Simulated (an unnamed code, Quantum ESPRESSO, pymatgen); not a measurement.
# SrTiO3: is the PBE cell converged?

A determination of SrTiO3 (doi:10.1007/s002690000103, 2000; from the Crystallography Open Database) has the symmetry Pm-3m by its coordinates and, in the standard setting, a = 3.9053 Å; the temperature isn't stated. Of 2 other database entries left by a screen for date, conditions and known doubts (one for each paper, copies merged, outliers from papers on other subjects dropped), 2 agree within 0.3 % on the edges; their volumes differ by -0.5 to 0.0 %. An edge of 3.905 Å at 300 K is reported in pmc:4588568. The database also has entries of this formula in I4/mcm, which weren't examined. The runs start from another database entry of the same phase, one of these (a = 3.8990 Å). The calculations give a static lattice, without the thermal and zero-point expansion that the measured cell holds, so a cell somewhat smaller than measured can be the better one. Before PBE is judged against this, how far do numerical settings and the program move its result?

Calculated with the unnamed code; plane-wave DFT, scalar-relativistic, without spin-orbit coupling; levels PBE, program as each step says.

### Step 1. The structure

Symmetry: Pm-3m, No. 221, cubic system. The conventional cell has a = 3.899 Å, b = 3.899 Å, c = 3.899 Å, α = 90.00°, β = 90.00°, γ = 90.00°. Nearest to Sr lie 12 O at 2.76 Å. Nearest to Ti lie 6 O at 1.95 Å. Nearest to O lie 2 Ti at 1.95 Å and 4 Sr at 2.76 Å. Farther neighbours and most contacts between anions are not listed.

### Step 2. PBE, the base run

The work starts with PBE at the base settings of this series. The cutoff is 420 eV.

Contents of input.yaml:

```yaml
crystal:
  lattice:
    - [3.899, 0.0, 0.0]
    - [0.0, 3.899, 0.0]
    - [0.0, 0.0, 3.899]
  atoms:
    - { symbol: Sr, position: [0.5, 0.5, 0.5] }
    - { symbol: Ti, position: [0.0, 0.0, 0.0] }
    - { symbol: O, position: [0.5, 0.0, 0.0] }
    - { symbol: O, position: [0.0, 0.5, 0.0] }
    - { symbol: O, position: [0.0, 0.0, 0.5] }
kpoints:
  mp_grid: { grid: [7, 7, 7] }
scf:
  occupations: { method: fermi_dirac, width: 0.05 }
hamiltonian:
  xc: pbe
  pseudopotentials: { kind: paw, paw: { folder: soft_1 } }
relax:
  f_tol: 0.01
  max_steps: 60
  cell: { stress_tol: 0.02 }
output:
  forces: true
  stress: true
  write_density: true
  write_potential: true
  elf: true
  volumetric_format: npy
```

Command:

```bash
$ dft run input.yaml --threads 4 --pin off --max-ram 10240MiB --backend cpu --events-out ev --progress --plain --runs-dir out
```

Numbers of over 12 decimals in the logs are rounded to 6 here.

Output:

```text
Engine: dft, aarch64-unknown-linux-gnu
Pseudopotentials: kind: paw
Pseudopotential: Sr, paw, valence charge 10, recommended cutoff 420 eV (normal), soft_1/Sr.paw
Pseudopotential: Ti, paw, valence charge 12, recommended cutoff 420 eV (normal), soft_1/Ti.paw
Pseudopotential: O, paw, valence charge 6, recommended cutoff 420 eV (normal), soft_1/O.paw
Functional definition: PBE
  parameter kappa = 0.804
  parameter beta = 0.066725
  exchange = pbe_x(kappa = kappa, mu = beta*pi^2/3)
  correlation = pbe_c(beta = beta)
Crystal: 5 atoms, lattice volume = 59.273 Å³
Basis set: ecut = 420 eV, 1189 PW (Γ), exchange–correlation on 54×54×54 points (8 copies of the dense FFT grid, shifted against one another)
Bands: 25, of which v1, the nominal top of the filled ones, is band 20 counted from 1 (19 counted from 0)
Symmetry: 48 space group operations
Space group: Pm-3m (ITA 221), of the structure as read, at distance tolerance 3.9e-5 Å
k-points: 20 of 343
Non-local potential: Sr, projectors of the file, l = 0: 3, l = 1: 2, l = 2: 2
Non-local potential: Ti, projectors of the file, l = 0: 3, l = 1: 2, l = 2: 3, l = 3: 1
Non-local potential: O, projectors of the file, l = 0: 2, l = 1: 2, l = 2: 1
PAW form: soft (Blöchl's): semilocal exchange-correlation on the pseudo side does not see the compensation charge
PAW one-centre angular grid: Sr, 110 points (default); XC on 64 Gauss nodes
PAW one-centre angular grid: Ti, 590 points (default); XC on 64 Gauss nodes
PAW one-centre angular grid: O, 110 points (default); XC on 64 Gauss nodes
Initial density: superposition of atomic densities (chi_scale 0.1, normalization cell, long waves kept (reshape's long-wave potential 0.00 eV rms))
Initial wavefunctions: pseudopotential atomic-orbital guess
Functional: x = pbe(κ = 0.804, μ = 0.219515), c = pbe(β = 0.066725)
SCF iter   1: F=—  HF=-7754.621318 eV  |F-HF|=—  |Δ(HF+E_count)|=         —  Δρ=4.96e-2  dr2=1.40e0  ethr=3.10e-3  ⟨swp⟩=7.5  Hψ=2560  notcnv=0
preconditioner: auto → Resta (q_TF=auto, 2.555 Å⁻¹)  ε∞=5.2  [insulator: Δε(μ)=2.297 eV  Ē_g=12.906 eV  σ=0.050 eV  W_gap=1.00  n_scr=18 (ndim 8)  ℏωp=26.4 eV  f_vac=0.000  D(μ)=0.00/eV (n_scr^D=0)  ε∞_Penn≈5.2]
SCF iter   2: F=—  HF=-7754.520293 eV  |F-HF|=—  |Δ(HF+E_count)|=   1.01e-1  Δρ=2.88e-2  dr2=5.35e-1  ethr=3.10e-3  ⟨swp⟩=2.1  Hψ=746  notcnv=0  defer=16
SCF iter   3: F=—  HF=-7754.482922 eV  |F-HF|=—  |Δ(HF+E_count)|=   3.74e-2  Δρ=6.10e-3  dr2=1.05e-2  ethr=1.34e-3  ⟨swp⟩=2.5  Hψ=1052  notcnv=0  defer=16
SCF iter   4: F=—  HF=-7754.488123 eV  |F-HF|=—  |Δ(HF+E_count)|=   5.20e-3  Δρ=2.38e-3  dr2=2.31e-3  ethr=2.63e-5  ⟨swp⟩=2.1  Hψ=863  notcnv=0  defer=16
SCF iter   5: F=—  HF=-7754.489173 eV  |F-HF|=—  |Δ(HF+E_count)|=   1.05e-3  Δρ=3.44e-4  dr2=6.23e-5  ethr=5.77e-6  ⟨swp⟩=2.3  Hψ=810  notcnv=0  defer=16
SCF iter   6: F=—  HF=-7754.489874 eV  |F-HF|=—  |Δ(HF+E_count)|=   7.00e-4  Δρ=1.06e-4  dr2=8.26e-6  ethr=1.56e-7  ⟨swp⟩=2.0  Hψ=880  notcnv=0  defer=16
SCF iter   7: F=—  HF=-7754.489878 eV  |F-HF|=—  |Δ(HF+E_count)|=   4.00e-6  Δρ=2.18e-5  dr2=3.16e-7  ethr=2.06e-8  ⟨swp⟩=2.4  Hψ=804  notcnv=0  defer=16
SCF iter   8: F=-7754.489878 eV  HF=-7754.489878 eV  |F-HF|=2.44e-9  |Δ(HF+E_count)|=   1.78e-7  Δρ=5.09e-6  dr2=1.31e-8  ethr=2.50e-10  ⟨swp⟩=10.0  Hψ=3593  notcnv=0
SCF 1 converged in 8 iterations: F = -7754.489878 eV  dr2 = 1.31e-8
  greatest PAW one-centre occupation: 0.999 electrons in one spin orbital (limit 2), on the Ti atom at site 1 (counted from 0), in its partial waves of l = 0
relax step   1: F+E_penalty+E_count = -7754.48987786 eV  Δ(F+E_penalty+E_count) = +0.000e0 eV  max|allowed force component| = 3.418e-29 eV/Å  Δτ_max = 0.0000 Å  P = +5.224 GPa  Ω = 59.273 Å³  (8 SCF iters, dr2 threshold 1.00e-7 eV, accepted)
[...]
relax step   2: F+E_penalty+E_count = -7754.51323331 eV  Δ(F+E_penalty+E_count) = -2.336e-2 eV  max|allowed force component| = 1.567e-29 eV/Å  Δτ_max = 0.0000 Å  P = +0.474 GPa  Ω = 60.795 Å³  energy of the carried Pulay correction = -3.223e-3 eV  (6 SCF iters, dr2 threshold 5.00e-7 eV, accepted)
[...]
relax step   3: F+E_penalty+E_count = -7754.51314724 eV  Δ(F+E_penalty+E_count) = +8.607e-5 eV  max|allowed force component| = 7.050e-30 eV/Å  Δτ_max = 0.0000 Å  P = +0.020 GPa  Ω = 60.951 Å³  energy of the carried Pulay correction = -3.549e-3 eV  (6 SCF iters, dr2 threshold 5.00e-7 eV, accepted)
[...]
relax step   4: F+E_penalty+E_count = -7754.51732643 eV  Δ(F+E_penalty+E_count) = -4.179e-3 eV  max|allowed force component| = 3.427e-30 eV/Å  Δτ_max = 0.0000 Å  P = +0.146 GPa  Ω = 60.951 Å³  stress off target by 1.46e-1 GPa  SCF on the basis re-selected at this cell (its energy is not comparable with the rows above)  (7 SCF iters)
[...]
relax step   5: F+E_penalty+E_count = -7754.51724423 eV  Δ(F+E_penalty+E_count) = +8.220e-5 eV  max|allowed force component| = 1.140e-29 eV/Å  Δτ_max = 0.0000 Å  P = +0.004 GPa  Ω = 61.001 Å³  energy of the carried Pulay correction = -1.056e-4 eV  (6 SCF iters, dr2 threshold 5.31e-8 eV, accepted)
[...]
relax step   6: F+E_penalty+E_count = -7754.51733899 eV  Δ(F+E_penalty+E_count) = -9.476e-5 eV  max|allowed force component| = 4.122e-30 eV/Å  Δτ_max = 0.0000 Å  P = +0.005 GPa  Ω = 61.001 Å³  stress off target by 4.63e-3 GPa  SCF on the basis re-selected at this cell (its energy is not comparable with the rows above)  (8 SCF iters)
basis re-selected at this cell: Δ(F+E_penalty+E_count) = -9.476e-5 eV, ΔP = +0.001 GPa vs the last step (what re-selecting the basis moved, of the pressure what is left beyond the Pulay correction that the steps carried, after the strain that the cell walked since its last selection, with what the two solves' SCF thresholds leave and, on support functions, any second-order correction that the steps lacked; it is no m [...]
SCF converged after 8 iterations
Free energy (F): -7754.517339 eV
Harris-Foulkes:  -7754.517339 eV  (|F-HF|=4.55e-12)
Internal energy: -7754.517339 eV  (E = F + TS)
E sigma→0 (E₀):  -7754.517339 eV
Fermi energy:    10.551410 eV
--- Per-component energies (eV) ---
  E_band       = -219.382714
  E_kinetic    = 1019.538130
  E_local      = -2486.159640  (includes V_loc(G=0)·N_el)
  E_nonlocal   = 446.597601
  E_hartree    = 860.954388
  E_xc         = -509.806980
  E_vxc        = -579.875457  (∫ρ·V_xc dr)
  E_paw        = -4217.495362  (= ΣΔE_a)
  E_vpaw       = -341.394354  (= ΣTr[D̂ρ^β])
  E_aug_tail   = 0.002211  (compensation charges beyond the density's cutoff)
  E_ewald      = -2868.147687
  E_smearing   = -0.000000  (= −TS)
  E_closure    = -0.000000  (closes the sum)
  Σ components = -7754.517339   (vs F -7754.517339, Δ=0.00e0)
--- Forces (eV/Å), atoms counted from 1 ---
  atom   1  Sr    -0.00000000     0.00000000    -0.00000000
  atom   2  Ti     0.00000000    -0.00000000    -0.00000000
  atom   3  O     -0.00000000     0.00000000     0.00000000
  atom   4  O      0.00000000    -0.00000000    -0.00000000
  atom   5  O      0.00000000    -0.00000000     0.00000000
  max |Σ_I F_I| component: 1.09e-29 eV/Å
--- Stress (GPa, compression-positive) ---
        0.004632      -0.000000       0.000000
       -0.000000       0.004632       0.000000
        0.000000       0.000000       0.004632
  P = ⅓ Tr σ = 0.0046 GPa (0.046 kbar)
--- Band table (eV; the first three rows and the last of 20) ---
  k-point 0: bands = [... 16 lower, 8.5016, 9.2767, 9.2767, 9.2767, 11.4747, 11.4747, 11.4747, 13.8091, ... 1 higher]
  k-point 1: bands = [... 16 lower, 8.3362, 8.7004, 9.1604, 9.1604, 11.5027, 11.8980, 11.8980, 13.8118, ... 1 higher]
  k-point 2: bands = [... 16 lower, 7.7916, 8.0034, 9.0094, 9.0094, 11.5675, 12.6805, 12.6805, 13.8162, ... 1 higher]
  k-point 19: bands = [... 16 lower, 6.0284, 9.4835, 9.4835, 9.5673, 13.8551, 13.8701, 13.8701, 16.7205, ... 1 higher]
--- Relaxed structure (4 steps of the walk, 4 accepted, 2 SCFs on fresh bases) ---
  F+E_penalty+E_count = -7754.51733899 eV   max|allowed force component| = 4.122e-30 eV/Å   (the final SCF, on the basis selected at the relaxed cell)
  cell:  # Å, volume = 61.0013 Å³
    - [3.936525, 0, 0]
    - [0, 3.936525, 0]
    - [0, 0, 3.936525]
  atoms:
    - { symbol: Sr, position: [0.5, 0.5, 0.5] }
    - { symbol: Ti, position: [0, 0, 0] }
    - { symbol: O, position: [0.5, 0, 0] }
    - { symbol: O, position: [0, 0.5, 0] }
    - { symbol: O, position: [0, 0, 0.5] }
```

It took 4 s on 4 threads of Arm Neoverse V1, shared host; peak memory 0.37 GiB; 14 s of CPU time.

Step by step:

```
step  energy less that of the first step (eV)  largest force component (eV/Å)  pressure (GPa)  volume (Å³)
   1                                   0.0000                          0.0000            5.22        59.27
   2                                  -0.0234                          0.0000            0.47        60.80
   3                                  -0.0233                          0.0000            0.02        60.95
  4*                                  -0.0274                          0.0000            0.15        60.95
   5                                  -0.0274                          0.0000            0.00        61.00
  6*                                  -0.0275                          0.0000            0.00        61.00
```

Relaxation steps marked * repeat the geometry before them on a plane-wave basis chosen anew for their cell, so energy and pressure can jump there.

Forces are held to the 48 operations that the run works with; a distortion that breaks them can't arise in this run.

```
conventional cell, symmetrised  before  after  change
                         a (Å)   3.899  3.937  +1.0 %
                         b (Å)   3.899  3.937  +1.0 %
                         c (Å)   3.899  3.937  +1.0 %
              volume (Å³/atom)   11.85  12.20  +2.9 %
```

Final coordinates:

```
Sr Ti O
1.0
     3.93653    0.00000    0.00000
     0.00000    3.93653    0.00000
     0.00000    0.00000    3.93653
Sr Ti O
1 1 3
Direct
  0.50000 0.50000 0.50000
  0.00000 0.00000 0.00000
  0.50000 0.00000 0.00000
  0.00000 0.50000 0.00000
  0.00000 0.00000 0.50000
```

Conventional cell: a = 3.9365 Å (+0.80 %); volume 12.200 Å³ an atom.

PBE: volume error +2.4 %.

### Step 3. PBE, cutoff 300 eV

This run takes the base input with another plane-wave cutoff. Stress converges more slowly with the basis than energy does, so cells feel a low cutoff first.

input.yaml: that of step 2 with these lines changed.

```diff
@@ -25,5 +25,3 @@
   stress: true
-  write_density: true
-  write_potential: true
-  elf: true
-  volumetric_format: npy
+basis:
+  ecutwfc: 300
```

Output:

```text
Warning: basis.ecutwfc = 300 eV is below the records' recommended 420 eV, and the density's cutoff is lower with it unless basis.ecutrho_ratio is high enough to keep the records' density cutoff: compare with a run at a higher cutoff
[...]
Crystal: 5 atoms, lattice volume = 59.273 Å³
[...]
P = ⅓ Tr σ = 0.0055 GPa (0.055 kbar)
--- Relaxed structure (8 steps of the walk, 8 accepted, 5 SCFs on fresh bases) ---
[...]
cell:  # Å, volume = 60.6619 Å³
    - [3.929212, 0, 0]
    - [0, 3.929212, 0]
    - [0, 0, 3.929212]
  atoms:
    - { symbol: Sr, position: [0.5, 0.5, 0.5] }
    - { symbol: Ti, position: [0, 0, 0] }
    - { symbol: O, position: [0.5, 0, 0] }
    - { symbol: O, position: [0, 0.5, 0] }
    - { symbol: O, position: [0, 0, 0.5] }
[key lines of the parts left out:]
SCF converged after 10 iterations
Free energy (F): -7753.440272 eV
Fermi energy:    10.634634 eV
```

Elapsed: 5.5 s, on 4 threads; peak memory 0.33 GiB; 18 s of CPU time.

Conventional cell: a = 3.9292 Å (+0.61 %); volume 12.132 Å³ an atom.

PBE, cutoff 300 eV: volume error +1.8 %, against +2.4 % for PBE; the edges move by 0.19 % at most.

### Step 4. PBE, cutoff 600 eV

This run takes the base input with another plane-wave cutoff. Stress converges more slowly with the basis than energy does, so cells feel a low cutoff first.

input.yaml: that of step 3 with these lines changed.

```diff
@@ -26,2 +26,2 @@
 basis:
-  ecutwfc: 300
+  ecutwfc: 600
```

Output:

```text
[...]
Crystal: 5 atoms, lattice volume = 59.273 Å³
Basis set: ecut = 600 eV, 1935 PW (Γ), exchange–correlation on 64×64×64 points (8 copies of the dense FFT grid, shifted against one another)
Bands: 25, of which v1, the nominal top of the filled ones, is band 20 counted from 1 (19 counted from 0)
Symmetry: 48 space group operations
[...]
k-points: 20 of 343
[...]
P = ⅓ Tr σ = 0.0019 GPa (0.019 kbar)
--- Relaxed structure (4 steps of the walk, 4 accepted, 1 SCFs on fresh bases) ---
[...]
cell:  # Å, volume = 60.9991 Å³
    - [3.936478, 0, 0]
    - [0, 3.936478, 0.0]
    - [0, 0.0, 3.936478]
  atoms:
    - { symbol: Sr, position: [0.5, 0.5, 0.5] }
    - { symbol: Ti, position: [0, 0, 0] }
    - { symbol: O, position: [0.5, 0, 0] }
    - { symbol: O, position: [0, 0.5, 0] }
    - { symbol: O, position: [0, 0, 0.5] }
[key lines of the parts left out:]
SCF converged after 9 iterations
Free energy (F): -7754.529887 eV
Fermi energy:    10.551586 eV
```

The job ended after 4.1 s (4 threads; peak memory 0.42 GiB).

Conventional cell: a = 3.9365 Å (+0.80 %); volume 12.200 Å³ an atom.

PBE, cutoff 600 eV: volume error +2.4 %, against +2.4 % for PBE; the edges move by 0.00 % at most.

### Step 5. PBE, k-mesh 9×9×9

This run takes the base input with another k-mesh, to see whether the cell has converged in Brillouin-zone sampling.

input.yaml: that of step 4 with these lines changed.

```diff
@@ -12,3 +12,3 @@
 kpoints:
-  mp_grid: { grid: [7, 7, 7] }
+  mp_grid: { grid: [9, 9, 9] }
 scf:
@@ -25,3 +25 @@
   stress: true
-basis:
-  ecutwfc: 600
```

Output:

```text
[...]
Crystal: 5 atoms, lattice volume = 59.273 Å³
Basis set: ecut = 420 eV, 1189 PW (Γ), exchange–correlation on 54×54×54 points (8 copies of the dense FFT grid, shifted against one another)
Bands: 25, of which v1, the nominal top of the filled ones, is band 20 counted from 1 (19 counted from 0)
Symmetry: 48 space group operations
[...]
k-points: 35 of 729
[...]
P = ⅓ Tr σ = 0.0046 GPa (0.046 kbar)
--- Relaxed structure (4 steps of the walk, 4 accepted, 2 SCFs on fresh bases) ---
[...]
cell:  # Å, volume = 61.0009 Å³
    - [3.936517, 0, 0]
    - [0, 3.936517, 0.0]
    - [0, 0.0, 3.936517]
  atoms:
    - { symbol: Sr, position: [0.5, 0.5, 0.5] }
    - { symbol: Ti, position: [0, 0, 0] }
    - { symbol: O, position: [0.5, 0, 0] }
    - { symbol: O, position: [0, 0.5, 0] }
    - { symbol: O, position: [0, 0, 0.5] }
[key lines of the parts left out:]
SCF converged after 9 iterations
Free energy (F): -7754.517484 eV
Fermi energy:    10.568344 eV
```

The job ended after 5.4 s (4 threads; peak memory 0.4 GiB).

Conventional cell: a = 3.9365 Å (+0.80 %); volume 12.200 Å³ an atom.

PBE, k-mesh 9×9×9: volume error +2.4 %, against +2.4 % for PBE; the edges move by 0.00 % at most.

(Continued in part 2 of 2.)

[Logs are printed without paths, hosts, clocks, repeated set-up lines and the standing remarks that a program may print on its own settings, such as how far it seeks lower states.]

[Hosts, paths, dates, database ids (printed as entryN), source tags and the programs' standing remarks are cut or masked in the printed files.]

[Quantum ESPRESSO's closing line is left out.]

[This study's Quantum ESPRESSO runs used version 7.5.]
